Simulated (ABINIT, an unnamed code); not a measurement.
Planning a run of ABINIT 10.8.3.22 (patched build) on AlP (P6_3mc). The input:

```
acell 3*1.0 Angstrom
rprim 
  3.863482788917 0.000000000021 0.000000000000
  -1.931741394477 3.345874242275 0.000000000000
  0.000000000000 0.000000000000 6.341443150000
ntypat 2
znucl 13 15
natom 4
typat 1 1 2 2
xred 
  0.333333333333 0.666666666667 0.000069000000
  0.666666666667 0.333333333333 0.500069000000
  0.333333333333 0.666666666667 0.374931000000
  0.666666666667 0.333333333333 0.874931000000
pp_dirpath "pseudos"
pseudos "Al.upf, P.upf"
ecut 18
ngkpt 3 3 2
nshiftk 1
shiftk 0 0 0
kptopt 1
chksymbreak 0
istwfk *1
occopt 1
irdwfk 1
optdriver 99
bs_calctype 1
mbpt_sciss 0.766 eV
bs_loband 3
nband 16
bs_exchange_term 1
bs_coulomb_term 11
bs_coupling 0
bs_algorithm 1
bs_freq_mesh 0 9 0.05 eV
zcut 0.15 eV
ecuteps 3.6
ecutwfn 12
inclvkb 2
irdscr 1
indata_prefix "in"
outdata_prefix "out"
tmpdata_prefix "tmp"
```

```sh
abinit run.abi > log
```

Q: Estimate wall time and host memory on 1 MPI rank of Arm Neoverse V1, shared host.

It took 34 s; on shared hardware allow 17 s to 68 s. Peak host memory was 0.08 GiB.

The kernel grows as the square of the matrix size, and full diagonalisation as its cube.

[Paths, hosts, dates, memory and timing lines, banners, echoed tables and standing remarks are left out of the program output.]

[Logs are printed without paths, hosts, clocks, repeated set-up lines and the standing remarks that a program may print on its own settings, such as how far it seeks lower states.]

[Runs of the session that timed out or met a known fault of the program may be left out.]

[Hosts, paths, dates, database ids (printed as entryN), source tags and the programs' standing remarks are cut or masked in the printed files.]

[G0W0 gaps are taken among the corrected bands and points alone; a level outside them can change the order at an edge.]

[Where the unnamed code stands beside ABINIT at settings called matched, ABINIT's density can come from a denser mesh and the files from another edition; pairs whose starting gaps differed by over 0.03 eV were left out, so agreement reads better than it is.]
